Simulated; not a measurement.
# EuS (Fm-3m): thermal expansion from first principles

How much does EuS expand with temperature?

Method: DFT PBE, scalar-relativistic, plane waves, PAW.

The database entry behind the starting cell differs from later determinations by our own check (0.1 to 0.3 % short, probably kX units), so it need not match the best structure at ambient conditions.

### 1. Set-up

The structure is cubic, space group Fm-3m (No. 225). The conventional cell has a = 5.957 Å, b = 5.957 Å, c = 5.957 Å, α = 90.00°, β = 90.00°, γ = 90.00°. Nearest to Eu lie 6 S at 2.98 Å. Nearest to S lie 6 Eu at 2.98 Å. Farther neighbours and most contacts between anions are not listed.

### 2. A first coarse run

Before spending time, one coarse run tells the gap and the pressure of the starting cell.

input.yaml

```yaml
crystal:
  lattice:
    - [0.0, 2.9785, 2.9785]
    - [2.9785, 0.0, 2.9785]
    - [2.9785, 2.9785, 0.0]
  atoms:
    - { symbol: Eu, position: [0.0, 0.0, 0.0], spin: 7.0 }
    - { symbol: S, position: [0.5, 0.5, 0.5] }
kpoints:
  mp_grid: { grid: [6, 6, 6] }
hamiltonian:
  xc: pbe
scf:
  occupations: { method: gaussian, width: 0.1 }
  lower_state_search: "off"
output:
  forces: true
  stress: true
  eigenvalues: true
  populations: true
magnetization:
  spin_polarized: true
```

On the command line:

```sh
> dft run input.yaml --threads 4 --pin off --max-ram 8192MiB --backend cpu --events-out ev --progress --plain --runs-dir out
```

Numbers of over 12 decimals in the logs are rounded to 6 here.

Log:

```text
Eu: projections on atomic orbitals take those of the free atom [Kr 4d10] 4f7 5s2 5p6 5d0 6s2, of charge +0.00 (hamiltonian.pseudopotentials.projection_atoms); the dataset's partial waves leave at most 1.0e-3 of an orbital's norm unspanned inside its sphere
Engine: dft, aarch64-unknown-linux-gnu
Pseudopotentials: kind: paw
Pseudopotential: Eu, paw, valence charge 17, recommended cutoff 420 eV (normal), Eu.paw
Pseudopotential: S, paw, valence charge 6, recommended cutoff 420 eV (normal), S.paw
Functional definition: PBE
  parameter kappa = 0.804
  parameter beta = 0.066725
  exchange = pbe_x(kappa = kappa, mu = beta*pi^2/3)
  correlation = pbe_c(beta = beta)
Crystal: 2 atoms, lattice volume = 52.847 Å³
Basis set: ecut = 420 eV, 1037 PW (Γ), exchange–correlation on 60×60×60 points (8 copies of the dense FFT grid, shifted against one another)
Bands: 19, of which v1, the nominal top of the filled ones, is band 12 counted from 1 (11 counted from 0)
Symmetry: 48 space group operations
Space group: Fm-3m (ITA 225), of the structure as read, at distance tolerance 3.8e-5 Å
Magnetic group: BNS 225.116 (UNI 1618), of the structure as read, at distance tolerance 3.8e-5 Å
k-points: 16 of 216
Non-local potential: Eu, projectors of the file, l = 0: 3, l = 1: 2, l = 2: 2, l = 3: 3
Non-local potential: S, projectors of the file, l = 0: 2, l = 1: 2, l = 2: 2
PAW form: soft (Blöchl's): semilocal exchange-correlation on the pseudo side does not see the compensation charge
PAW one-centre angular grid: Eu, 590 points (default); XC on 64 Gauss nodes
PAW one-centre angular grid: S, 110 points (default); XC on 64 Gauss nodes
Initial density: superposition of atomic densities (chi_scale 0.1, normalization cell)
Starting moments: Σ|m| = 7 μB on 1 of 2 sites
Initial wavefunctions: pseudopotential atomic-orbital guess
Functional: x = pbe(κ = 0.804, μ = 0.219515), c = pbe(β = 0.066725)
SCF iter   1: F=—  HF=-9670.902204 eV  |F-HF|=—  |Δ(HF+E_count)|=         —  Δρ=2.80e-1 (↑2.80e-1 ↓2.12e-1)  dr2=2.82e0  dr2_m=2.91e1  M=7.000 μB ∫|m|=7.248 μB  β_m=1.00  ethr=3.10e-3  ⟨swp⟩=5.5  Hψ=2882  notcnv=0
preconditioner: auto → none  [insulator: Δε(μ)=0.343 eV  Ē_g=10.955 eV  σ=0.100 eV  W_gap=0.98  n_scr=14 (ndim 8)  ℏωp=23.4 eV  f_vac=0.000  D(μ)=0.01/eV (n_scr^D=0)  ε∞_Penn≈5.6]
SCF iter   2: F=—  HF=-9663.883875 eV  |F-HF|=—  |Δ(HF+E_count)|=    7.02e0  Δρ=2.40e-2 (↑1.02e-2 ↓2.40e-2)  dr2=4.79e-1  dr2_m=6.52e-2  M=6.907 μB ∫|m|=7.046 μB  β_m=0.30  ethr=3.10e-3  ⟨swp⟩=3.4  Hψ=1818  notcnv=0  defer=33
SCF iter   3: F=—  HF=-9667.699562 eV  |F-HF|=—  |Δ(HF+E_count)|=    3.82e0  Δρ=3.99e-2 (↑3.99e-2 ↓1.10e-2)  dr2=4.80e-1  dr2_m=2.84e-1  M=7.000 μB ∫|m|=7.170 μB  β_m=1.00  ethr=2.08e-3  ⟨swp⟩=3.0  Hψ=1280  notcnv=0  defer=32
SCF iter   4: F=—  HF=-9670.283675 eV  |F-HF|=—  |Δ(HF+E_count)|=    2.58e0  Δρ=5.59e-3 (↑5.59e-3 ↓5.49e-3)  dr2=2.35e-2  dr2_m=6.62e-3  M=6.972 μB ∫|m|=7.104 μB  β_m=1.00  ethr=2.08e-3  ⟨swp⟩=3.2  Hψ=1467  notcnv=0  defer=32
SCF iter   5: F=—  HF=-9671.669649 eV  |F-HF|=—  |Δ(HF+E_count)|=    1.39e0  Δρ=3.29e-3 (↑3.29e-3 ↓2.95e-3)  dr2=8.39e-4  dr2_m=4.47e-3  M=6.972 μB ∫|m|=7.105 μB  β_m=0.30  ethr=1.02e-4  ⟨swp⟩=2.2  Hψ=1255  notcnv=0  defer=36
SCF iter   6: F=—  HF=-9672.274107 eV  |F-HF|=—  |Δ(HF+E_count)|=   6.04e-1  Δρ=3.53e-3 (↑1.55e-3 ↓3.53e-3)  dr2=5.11e-3  dr2_m=1.95e-3  M=6.976 μB ∫|m|=7.111 μB  β_m=1.00  ethr=3.65e-6  ⟨swp⟩=2.7  Hψ=1213  notcnv=0  defer=36
SCF iter   7: F=—  HF=-9672.622719 eV  |F-HF|=—  |Δ(HF+E_count)|=   3.49e-1  Δρ=1.42e-3 (↑1.05e-3 ↓1.42e-3)  dr2=5.49e-5  dr2_m=7.18e-4  M=6.974 μB ∫|m|=7.106 μB  β_m=0.30  ethr=3.65e-6  ⟨swp⟩=2.7  Hψ=1287  notcnv=0  defer=36
SCF iter   8: F=—  HF=-9672.762356 eV  |F-HF|=—  |Δ(HF+E_count)|=   1.40e-1  Δρ=3.25e-3 (↑3.25e-3 ↓9.91e-4)  dr2=2.32e-3  dr2_m=2.13e-3  M=6.973 μB ∫|m|=7.103 μB  β_m=0.30  ethr=2.39e-7  ⟨swp⟩=3.0  Hψ=1485  notcnv=0  defer=36
SCF iter   9: F=—  HF=-9672.827694 eV  |F-HF|=—  |Δ(HF+E_count)|=   6.53e-2  Δρ=1.19e-3 (↑6.90e-4 ↓1.19e-3)  dr2=3.92e-4  dr2_m=3.42e-4  M=6.976 μB ∫|m|=7.109 μB  β_m=1.00  ethr=2.39e-7  ⟨swp⟩=3.5  Hψ=1300  notcnv=0  defer=36
SCF iter  10: F=—  HF=-9672.863291 eV  |F-HF|=—  |Δ(HF+E_count)|=   3.56e-2  Δρ=4.55e-4 (↑4.25e-4 ↓4.55e-4)  dr2=2.37e-4  dr2_m=2.32e-5  M=6.976 μB ∫|m|=7.109 μB  β_m=1.00  ethr=2.39e-7  ⟨swp⟩=3.2  Hψ=1220  notcnv=0  defer=36
SCF iter  11: F=—  HF=-9672.878534 eV  |F-HF|=—  |Δ(HF+E_count)|=   1.52e-2  Δρ=8.89e-4 (↑8.89e-4 ↓1.90e-4)  dr2=2.27e-4  dr2_m=1.38e-4  M=6.974 μB ∫|m|=7.106 μB  β_m=0.30  ethr=2.39e-7  ⟨swp⟩=2.1  Hψ=1109  notcnv=0  defer=36
SCF iter  12: F=—  HF=-9672.885434 eV  |F-HF|=—  |Δ(HF+E_count)|=   6.90e-3  Δρ=2.34e-4 (↑1.56e-4 ↓2.34e-4)  dr2=4.53e-6  dr2_m=1.80e-5  M=6.975 μB ∫|m|=7.108 μB  β_m=0.30  ethr=2.39e-7  ⟨swp⟩=2.0  Hψ=969  notcnv=0  defer=36
Mixer restart at iter 12: flushing history
spin-set hold released at iteration 12 (settled: charge residual and site-moment steps within their bounds): the magnetisation degrees of freedom join the quasi-Newton model from the next iteration; the mixer history was flushed
SCF iter  13: F=—  HF=-9672.888942 eV  |F-HF|=—  |Δ(HF+E_count)|=   3.51e-3  Δρ=2.41e-4 (↑2.32e-4 ↓2.41e-4)  dr2=9.96e-8  dr2_m=2.71e-5  M=6.975 μB ∫|m|=7.108 μB  β_m=0.63  ethr=1.97e-8  ⟨swp⟩=3.2  Hψ=1065  notcnv=0  defer=36
SCF iter  14: F=—  HF=-9672.892534 eV  |F-HF|=—  |Δ(HF+E_count)|=   3.59e-3  Δρ=2.65e-4 (↑2.65e-4 ↓1.46e-4)  dr2=7.91e-5  dr2_m=3.58e-6  M=6.976 μB ∫|m|=7.109 μB  β_m=0.55  ethr=4.33e-10  ⟨swp⟩=4.2  Hψ=1568  notcnv=0  defer=36
SCF iter  15: F=—  HF=-9672.892542 eV  |F-HF|=—  |Δ(HF+E_count)|=   7.97e-6  Δρ=5.12e-4 (↑5.12e-4 ↓7.14e-5)  dr2=9.77e-5  dr2_m=4.01e-5  M=6.975 μB ∫|m|=7.107 μB  β_m=0.55  ethr=4.33e-10  ⟨swp⟩=3.8  Hψ=1387  notcnv=0  defer=36
SCF iter  16: F=—  HF=-9672.892526 eV  |F-HF|=—  |Δ(HF+E_count)|=   1.55e-5  Δρ=1.10e-4 (↑1.10e-4 ↓4.07e-5)  dr2=2.50e-6  dr2_m=2.67e-6  M=6.975 μB ∫|m|=7.108 μB  β_m=0.78  ethr=4.33e-10  ⟨swp⟩=3.3  Hψ=1273  notcnv=0  defer=36
iter 17 met the thresholds in force, and the SCF goes on: an eigenvalue changes by 0.73 meV, over its tolerance of 0.50 meV (output.eigenvalues, Limitations)
SCF iter  17: F=-9672.892526 eV  HF=-9672.892526 eV  |F-HF|=7.22e-8  |Δ(HF+E_count)|=   1.97e-7  Δρ=7.51e-6 (↑7.51e-6 ↓4.41e-6)  dr2=9.01e-8  dr2_m=5.38e-9  M=6.975 μB ∫|m|=7.108 μB  β_m=0.62  ethr=4.33e-10  ⟨swp⟩=7.1  Hψ=3318  notcnv=0
SCF iter  18: F=-9672.892526 eV  HF=-9672.892526 eV  |F-HF|=5.53e-10  |Δ(HF+E_count)|=   2.84e-8  Δρ=1.43e-6 (↑9.63e-7 ↓1.43e-6)  dr2=5.07e-10  dr2_m=5.61e-10  M=6.975 μB ∫|m|=7.108 μB  ethr=3.92e-10  ⟨swp⟩=3.5  Hψ=1969  notcnv=0
SCF 1 converged in 18 iterations: F = -9672.892526 eV  dr2 = 5.07e-10
  greatest PAW one-centre occupation: 1.000 electrons in one spin orbital (limit 2), on the Eu atom at site 0 (counted from 0), in its partial waves of l = 0
SCF converged after 18 iterations
an eigenvalue changed by more than its tolerance at an iteration that met the thresholds in force, so the SCF went on 1 time: the last check found none over its tolerance
Magnetization: 6.9752 μB (14.9876 up, 8.0124 down)
Absolute magnetization: 7.1080 μB (∫|ρ↑−ρ↓|, with the PAW one-centre terms)
Spin contamination: 0.0110 ħ² per cell (⟨S²⟩ above its minimum at these occupations)
Per-site moments (μB) at R_I (Å): [(6.756436, 1.22863125), (-0.060121, 1.22863125)]
Free energy (F): -9672.892526 eV
Harris-Foulkes:  -9672.892526 eV  (|F-HF|=5.53e-10)
Internal energy: -9672.887261 eV  (E = F + TS)
E sigma→0 (E₀):  -9672.889894 eV
Entropy (-TS):   -0.005266 eV (-2.633 meV/atom)
Fermi energy:    10.285841 eV
--- Per-component energies (eV) ---
  E_band       = -7.875993
  E_kinetic    = 460.221368
  E_local      = -2149.458971  (includes V_loc(G=0)·N_el)
  E_nonlocal   = 499.188706
  E_hartree    = 850.080202
  E_xc         = -276.267280
  E_vxc        = -292.801738  (∫ρ·V_xc dr)
  E_paw        = -6987.006604  (= ΣΔE_a)
  E_vpaw       = -225.185934  (= ΣTr[D̂ρ^β])
  E_aug_tail   = 0.000002  (compensation charges beyond the density's cutoff)
  E_ewald      = -2069.644683
  E_smearing   = -0.005266  (= −TS)
  E_closure    = 0.000000  (closes the sum)
  Σ components = -9672.892526   (vs F -9672.892526, Δ=0.00e0)
--- Forces (eV/Å), atoms counted from 1 ---
  atom   1  Eu    -0.00000000    -0.00000000     0.00000000
  atom   2  S      0.00000000    -0.00000000     0.00000000
  max |Σ_I F_I| component: 7.17e-30 eV/Å
--- Stress (GPa, compression-positive) ---
       -2.555758       0.000000       0.000000
       -0.000000      -2.555758      -0.000000
       -0.000000       0.000000      -2.555758
  P = ⅓ Tr σ = -2.5558 GPa (-25.558 kbar)
--- Band table (eV; the first three rows and the last of 32) ---
  k-point 0 ↑: bands = [... 8 lower, 9.8937, 10.0499, 10.0499, 10.0499, 10.3685, 10.3685, 10.3685, 11.1747, ... 3 higher]
  k-point 1 ↑: bands = [... 8 lower, 9.8818, 10.0031, 10.0031, 10.0511, 10.1408, 10.1754, 10.1754, 11.5590, ... 3 higher]
  k-point 2 ↑: bands = [... 8 lower, 9.8747, 9.9427, 9.9427, 10.0408, 10.0408, 10.0497, 10.0532, 12.2057, ... 3 higher]
  k-point 15 ↓: bands = [... 8 lower, 11.4149, 13.7316, 14.4041, 14.5545, 14.5560, 14.6030, 14.7358, 14.9114, ... 3 higher]
--- Löwdin populations: 2 sites ---
  site symbol       q [e]    m [muB]
     0     Eu     16.7118     7.0579
     1      S      6.2536    -0.0964
  spilling = 0.001507 (of n_electrons = 23.000000)
```

Run time: 1.5 s. Hardware: 4 threads of Arm Neoverse V1, shared host; peak memory 0.33 GiB; 4.8 s of CPU time.

The column dr2 measures how far the density is from self-consistency, as an energy; F and HF (Harris–Foulkes) agree once it is small.

Numbers from this step:

- magnetization: 6.975 μB
- absolute magnetization: 7.108 μB
- site moments: 6.756, -0.06012 μB
- pressure: -2.556 GPa
- volume per atom: 26.42 Å³
- gap on the k-mesh: 0 eV

Site moment by atom:

| atom | site moment (μB) |
| --- | --- |
| Eu1 | 6.76 |
| S2 | -0.06 |

The start is under -2.6 GPa at this level and looks like a metal on this mesh.

### 3. Relaxation

The vibrations must be taken about the equilibrium of this functional, not about the starting cell, so the structure is relaxed.

input.yaml, the sections that differ from step 2:

```yaml
crystal:
  lattice:
    - [0.0, 2.9785, 2.9785]
    - [2.9785, 0.0, 2.9785]
    - [2.9785, 2.9785, 0.0]
  atoms:
    - { symbol: Eu, position: [0.0, 0.0, 0.0], spin: 7.43 }
    - { symbol: S, position: [0.5, 0.5, 0.5] }
kpoints:
  mp_grid: { grid: [12, 12, 12] }
scf:
  occupations: { method: gaussian, width: 0.1 }
relax:
  adjacent_minimum: "off"
  f_tol: 0.005
  max_steps: 80
  cell: { stress_tol: 0.05 }
# hamiltonian, output, magnetization: as in step 2
```

Log:

```text
Warning: where an SCF of this run starts from atoms to list the orders of its open shells, Eu (site 0, from 0) starts with 6.32 μB on its 4f shell and 0.68 μB on its 5d shell, in the place of the 7.43 μB that the deck gives it: its open shells can hold no more by Hund's first rule. To start from spheres of the given moment, type scf.initial_density.shell_occupations: []
[...]
Crystal: 2 atoms, lattice volume = 52.847 Å³
Basis set: ecut = 420 eV, 1037 PW (Γ), exchange–correlation on 60×60×60 points (8 copies of the dense FFT grid, shifted against one another)
Bands: 20, of which v1, the nominal top of the filled ones, is band 12 counted from 1 (11 counted from 0)
Symmetry: 48 space group operations
[...]
k-points: 72 of 1728
[...]
Starting moments: Σ|m| = 7.43 μB on 1 of 2 sites
[...]
SCF iter   1: F=—  HF=-9672.041060 eV  |F-HF|=—  |Δ(HF+E_count)|=         —  Δρ=3.94e-2 (↑3.94e-2 ↓2.34e-2)  dr2=9.80e-1  dr2_m=3.55e-1  M=6.831 μB ∫|m|=6.925 μB  β_m=0.30  ethr=3.10e-3  ⟨swp⟩=5.3  Hψ=14152  notcnv=0
[...]
spin=Collinear: Kerker preconditioning applied to the charge; magnetization (m = ρ↑ − ρ↓) channel mixes plain (no charge-response kernel on spin).
SCF iter   2: F=—  HF=-9672.227575 eV  |F-HF|=—  |Δ(HF+E_count)|=   1.87e-1  Δρ=2.66e-2 (↑2.66e-2 ↓1.68e-2)  dr2=5.01e-1  dr2_m=1.64e-1  M=6.842 μB ∫|m|=6.941 μB  β_m=0.55  ethr=3.10e-3  ⟨swp⟩=2.5  Hψ=5463  notcnv=0  defer=192
[...]
SCF iter  12: F=-9672.890778 eV  HF=-9672.890778 eV  |F-HF|=2.48e-8  |Δ(HF+E_count)|=   7.31e-8  Δρ=6.92e-6 (↑6.92e-6 ↓1.17e-6)  dr2=2.95e-8  dr2_m=5.53e-9  M=6.989 μB ∫|m|=7.121 μB  ethr=9.34e-11  ⟨swp⟩=7.9  Hψ=13791  notcnv=0
SCF 1 converged in 12 iterations: F = -9672.890778 eV  dr2 = 2.95e-8
[...]
relax step   1: F+E_penalty+E_count = -9672.89077762 eV  Δ(F+E_penalty+E_count) = +0.000e0 eV  max|allowed force component| = 5.374e-30 eV/Å  Δτ_max = 0.0000 Å  P = -2.481 GPa  Ω = 52.847 Å³  (12 SCF iters, dr2 threshold 1.00e-7 eV, accepted)
Crystal: 2 atoms, lattice volume = 49.316 Å³
Basis set: ecut = 420 eV, 941 PW (Γ), exchange–correlation on 60×60×60 points (8 copies of the dense FFT grid, shifted against one another)
[...]
Starting moments: Σ|m| = 7.43 μB on 1 of 2 sites; this step starts from the density that it was given
[...]
iter 1 solved again at ethr=1.08e-5 eV; its pass at ethr=3.10e-3 eV (dr2=2.48e-3 eV) is discarded
[...]
SCF iter   9: F=-9672.912964 eV  HF=-9672.912964 eV  |F-HF|=8.84e-8  |Δ(HF+E_count)|=   6.56e-8  Δρ=1.46e-5 (↑1.46e-5 ↓1.05e-6)  dr2=9.48e-8  dr2_m=2.32e-8  M=6.962 μB ∫|m|=7.093 μB  ethr=1.18e-10  ⟨swp⟩=1.9  Hψ=9133  notcnv=0
the search or the solves at the SCF's close seem to have found levels that the self-consistency loop had missed (the run counts 1). By its estimate they hold under 1e-12 electrons; where the run keeps them, the occupations were computed again with them
SCF 2 converged in 9 iterations: F = -9672.912964 eV  dr2 = 9.48e-8
relax step   2: F+E_penalty+E_count = -9672.91296398 eV  Δ(F+E_penalty+E_count) = -2.219e-2 eV  max|allowed force component| = 2.449e-30 eV/Å  Δτ_max = 0.0000 Å  P = +0.799 GPa  Ω = 49.316 Å³  energy of the carried Pulay correction = +1.361e-3 eV  (9 SCF iters, dr2 threshold 2.00e-7 eV, accepted)
Crystal: 2 atoms, lattice volume = 50.131 Å³
[...]
SCF iter   7: F=-9672.914444 eV  HF=-9672.914444 eV  |F-HF|=9.64e-8  |Δ(HF+E_count)|=   3.25e-8  Δρ=1.32e-5 (↑1.32e-5 ↓2.17e-6)  dr2=1.21e-7  dr2_m=1.76e-8  M=6.969 μB ∫|m|=7.101 μB  ethr=8.55e-10  ⟨swp⟩=2.8  Hψ=9758  notcnv=0
SCF 3 converged in 7 iterations: F = -9672.914444 eV  dr2 = 1.21e-7
relax step   3: F+E_penalty+E_count = -9672.91444362 eV  Δ(F+E_penalty+E_count) = -1.480e-3 eV  max|allowed force component| = 3.106e-30 eV/Å  Δτ_max = 0.0000 Å  P = -0.073 GPa  Ω = 50.131 Å³  energy of the carried Pulay correction = +1.033e-3 eV  (7 SCF iters, dr2 threshold 2.00e-7 eV, accepted)
[...]
relax step   4: F+E_penalty+E_count = -9672.91448796 eV  Δ(F+E_penalty+E_count) = -4.433e-5 eV  max|allowed force component| = 2.695e-30 eV/Å  Δτ_max = 0.0000 Å  P = -0.003 GPa  Ω = 50.062 Å³  energy of the carried Pulay correction = +1.060e-3 eV  (7 SCF iters, dr2 threshold 1.32e-8 eV, accepted)
[...]
SCF iter   1: F=—  HF=-9672.913462 eV  |F-HF|=—  |Δ(HF+E_count)|=         —  Δρ=7.41e-5 (↑7.41e-5 ↓3.99e-5)  dr2=1.90e-6  dr2_m=8.91e-7  M=6.968 μB ∫|m|=7.100 μB  β_m=0.65  ethr=1.77e-9  ⟨swp⟩=4.2  Hψ=26022  notcnv=0
eigensolver tolerance schedule calibrated: the retry pair's looser diagonalisation under-reported the residual by θ = 0.79 (0.13/decade); ethr = c·dr2/N_el runs at the constant in force after the calibration composes with the one it found (an armed cap, an earlier calibration), c = 6.3e-2
[...]
SCF iter   2: F=—  HF=-9672.913462 eV  |F-HF|=—  |Δ(HF+E_count)|=   2.11e-7  Δρ=5.35e-5 (↑5.35e-5 ↓1.57e-5)  dr2=1.47e-6  dr2_m=3.10e-7  M=6.968 μB ∫|m|=7.100 μB  β_m=0.65  ethr=1.77e-9  ⟨swp⟩=2.3  Hψ=4439  notcnv=0
[...]
SCF iter  10: F=-9672.913462 eV  HF=-9672.913462 eV  |F-HF|=3.64e-12  |Δ(HF+E_count)|=  1.27e-11  Δρ=1.87e-8 (↑1.87e-8 ↓3.56e-9)  dr2=1.87e-13  dr2_m=3.81e-14  M=6.968 μB ∫|m|=7.100 μB  ethr=1.00e-12  ⟨swp⟩=4.4  Hψ=11403  notcnv=0
SCF 5 converged in 10 iterations: F = -9672.913462 eV  dr2 = 1.87e-13
relax step   5: F+E_penalty+E_count = -9672.91346200 eV  Δ(F+E_penalty+E_count) = +1.026e-3 eV  max|allowed force component| = 3.040e-30 eV/Å  Δτ_max = 0.0000 Å  P = -0.012 GPa  Ω = 50.062 Å³  stress off target by 1.16e-2 GPa  SCF on the basis re-selected at this cell (its energy is not comparable with the rows above)  (10 SCF iters)
basis re-selected at this cell: Δ(F+E_penalty+E_count) = +1.026e-3 eV, ΔP = -0.008 GPa vs the last step (what re-selecting the basis moved, of the pressure what is left beyond the Pulay correction that the steps carried, after the strain that the cell walked since its last selection, with what the two solves' SCF thresholds leave and, on support functions, any second-order correction that the steps lacked; it is no m [...]
SCF converged after 10 iterations
Magnetization: 6.9682 μB (14.9841 up, 8.0159 down)
Absolute magnetization: 7.1002 μB (∫|ρ↑−ρ↓|, with the PAW one-centre terms)
[...]
Per-site moments (μB) at R_I (Å): [(6.722390, 1.206657), (-0.058772, 1.206657)]
Free energy (F): -9672.913462 eV
[...]
Internal energy: -9672.908435 eV  (E = F + TS)
E sigma→0 (E₀):  -9672.910948 eV
Entropy (-TS):   -0.005027 eV (-2.514 meV/atom)
Fermi energy:    10.981489 eV
[...]
--- Stress (GPa, compression-positive) ---
       -0.011605      -0.000000      -0.000000
       -0.000000      -0.011605      -0.000000
       -0.000000      -0.000000      -0.011605
  P = ⅓ Tr σ = -0.0116 GPa (-0.116 kbar)
--- Band table (eV; the first three rows and the last of 144) ---
  k-point 0 ↑: bands = [... 8 lower, 10.5454, 10.7212, 10.7212, 10.7212, 11.0883, 11.0883, 11.0883, 12.0483, ... 4 higher]
  k-point 1 ↑: bands = [... 8 lower, 10.5403, 10.7042, 10.7042, 10.7215, 10.9612, 10.9977, 10.9977, 12.1143, ... 4 higher]
  k-point 2 ↑: bands = [... 8 lower, 10.5275, 10.6665, 10.6665, 10.7224, 10.8207, 10.8575, 10.8575, 12.2659, ... 4 higher]
  k-point 71 ↓: bands = [... 8 lower, 13.2342, 13.2342, 15.1869, 15.2094, 15.2313, 15.2313, 15.3972, 15.6773, ... 4 higher]
--- Relaxed structure (4 steps of the walk, 4 accepted, 1 SCFs on fresh bases) ---
  F+E_penalty+E_count = -9672.91346200 eV   max|allowed force component| = 3.040e-30 eV/Å   (the final SCF, on the basis selected at the relaxed cell)
  cell:  # Å, volume = 50.0621 Å³
    - [0, 2.925228, 2.925228]
    - [2.925228, 0, 2.925228]
    - [2.925228, 2.925228, 0]
  atoms:
    - { symbol: Eu, position: [0, 0, 0] }
    - { symbol: S, position: [0.5, 0.5, 0.5] }
--- Löwdin populations: 2 sites ---
  site symbol       q [e]    m [muB]
     0     Eu     16.7757     7.0529
     1      S      6.1902    -0.0995
  spilling = 0.001482 (of n_electrons = 23.000000)
```

Run time: 14 s. Hardware: 4 threads; peak memory 0.47 GiB.

The steps of the relaxation:

| step | energy less that of the first step (eV) | largest force component (eV/Å) | pressure (GPa) | volume (Å³) |
| --- | --- | --- | --- | --- |
| 1 | 0.0000 | 0.0000 | -2.48 | 52.85 |
| 2 | -0.0222 | 0.0000 | 0.80 | 49.32 |
| 3 | -0.0237 | 0.0000 | -0.07 | 50.13 |
| 4 | -0.0237 | 0.0000 | 0.00 | 50.06 |
| 5* | -0.0227 | 0.0000 | -0.01 | 50.06 |

Relaxation steps marked * repeat the geometry before them on a plane-wave basis chosen anew for their cell, so energy and pressure can jump there.

The run keeps the 48 symmetry operations that it works with, so distortions that break them were not tested.

| conventional cell, symmetrised | before | after | change |
| --- | --- | --- | --- |
| a (Å) | 5.957 | 5.850 | -1.8 % |
| b (Å) | 5.957 | 5.850 | -1.8 % |
| c (Å) | 5.957 | 5.850 | -1.8 % |
| volume (Å³/atom) | 26.42 | 25.03 | -5.3 % |

Final coordinates:

```xyz
2
Lattice="0.0000 2.9252 2.9252 2.9252 0.0000 2.9252 2.9252 2.9252 0.0000" Properties=species:S:1:pos:R:3 pbc="T T T"
Eu    0.0000    0.0000    0.0000
S     2.9252    2.9252    2.9252
```

Numbers from this step:

- magnetization: 6.968 μB
- absolute magnetization: 7.100 μB
- site moments: 6.722, -0.05877 μB
- pressure: -0.01161 GPa
- volume per atom: 25.03 Å³

Site moment by atom:

| atom | site moment (μB) |
| --- | --- |
| Eu1 | 6.72 |
| S2 | -0.06 |

The relaxation ends with a pressure of -0.01 GPa.

[end of part 1 of 3]

[Logs are printed without paths, hosts, clocks, repeated set-up lines and the standing remarks that a program may print on its own settings, such as how far it seeks lower states.]

[Hosts, paths, dates, database ids (printed as entryN), source tags and the programs' standing remarks are cut or masked in the printed files.]

[A step with changed settings may run another functional than the one named; its input shows which.]
